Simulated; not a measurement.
Consider NaTaO3 (Pnma).

It takes space group Pnma (No. 62, orthorhombic). The conventional cell has a = 5.521 Å, b = 7.789 Å, c = 5.477 Å, α = 90.00°, β = 90.00°, γ = 90.00°. Na has 9 O at 2.42 to 2.94 Å nearest. Nearest to Ta lie 6 O at 1.98 Å. O has 2 Ta at 1.98 Å and 3 Na at 2.42 to 2.94 Å nearest. Nearest to O lie 2 Ta at 1.98 Å and 3 Na at 2.43 to 2.74 Å. Farther neighbours and most contacts between anions are not listed.

```cif
data_structure
_symmetry_space_group_name_H-M 'P 1'
_symmetry_Int_Tables_number 1
_cell_length_a 5.5212
_cell_length_b 7.7890
_cell_length_c 5.4768
_cell_angle_alpha 90.000
_cell_angle_beta 90.000
_cell_angle_gamma 90.000
_cell_volume 235.53
loop_
_atom_site_label
_atom_site_type_symbol
_atom_site_fract_x
_atom_site_fract_y
_atom_site_fract_z
_atom_site_occupancy
Na1 Na 0.51800 0.25000 0.00230 1
Na2 Na 0.48200 0.75000 0.99770 1
Na3 Na 0.98200 0.75000 0.50230 1
Na4 Na 0.01800 0.25000 0.49770 1
Ta5 Ta 0.00000 0.00000 0.00000 1
Ta6 Ta 0.00000 0.50000 0.00000 1
Ta7 Ta 0.50000 0.00000 0.50000 1
Ta8 Ta 0.50000 0.50000 0.50000 1
O9 O 0.98990 0.25000 0.93840 1
O10 O 0.01010 0.75000 0.06160 1
O11 O 0.51010 0.75000 0.43840 1
O12 O 0.48990 0.25000 0.56160 1
O13 O 0.28450 0.03100 0.21430 1
O14 O 0.71550 0.53100 0.78570 1
O15 O 0.21550 0.96900 0.71430 1
O16 O 0.78450 0.46900 0.28570 1
O17 O 0.71550 0.96900 0.78570 1
O18 O 0.28450 0.46900 0.21430 1
O19 O 0.78450 0.03100 0.28570 1
O20 O 0.21550 0.53100 0.71430 1
```

The cell and positions come from the Crystallography Open Database and are kept as given unless a step says otherwise. Spin-orbit coupling is left out unless a run names it. PAW set soft_2, made with PBE.

Gaps computed with an electronic-structure code without a self-energy: LDA 2.59 eV. The mean ε∞ by LDA perturbation theory is 5.30.

Question: What gap should G0W0 on LDA give (2×2×2 mesh, 982 empty bands, screening to 150 eV, default PAW files)?

About 3.99 eV: on its mesh the run moves the gap from 2.55 eV by +1.43 eV. One-shot corrections scale roughly with one over ε∞, here 0.19. Bands and cutoff are finite, so the gap is not at the basis limit. The miss can reach some tenths of an eV and take either sign; the mesh is an error of its own. The 2×2×2 mesh is coarse for this cell (its supercell is 11 Å along the shortest edge). The RPA ε∞ on it, from the LDA start, is 5.62, 6.14 and 6.42; such meshes misread the long-range screening, most where the gap is narrow. The many-body steps are scalar-relativistic: spin-orbit coupling is not in them.

Measured cost of the runs behind these results (LDA, NaTaO3, 20 atoms, cutoff 420 eV), all on 1 × NVIDIA GB200 (shared by up to 2 runs) with 24 threads of Arm Neoverse V2, shared host:

| run | k-mesh | empty bands | screening cutoff | frequencies | wall time |
| --- | --- | --- | --- | --- | --- |
| SCF and bands | 4×4×4 | – | – | – | 2.3 s |
| G0W0 | 2×2×2 | 982 | 150 eV | contour deformation | 14 s |
| dielectric response | 4×4×4 | – | – | – | 12 s |

[Paths, hosts, dates, memory and timing lines, banners, echoed tables and standing remarks are left out of the program output.]

[Logs are printed without paths, hosts, clocks, repeated set-up lines and the standing remarks that a program may print on its own settings, such as how far it seeks lower states.]

[Runs of the session that timed out or met a known fault of the program may be left out.]

[Cells called generated may have been cut or substituted from an entry of the Crystallography Open Database or the Materials Project.]

[Hosts, paths, dates, database ids (printed as entryN), source tags and the programs' standing remarks are cut or masked in the printed files.]
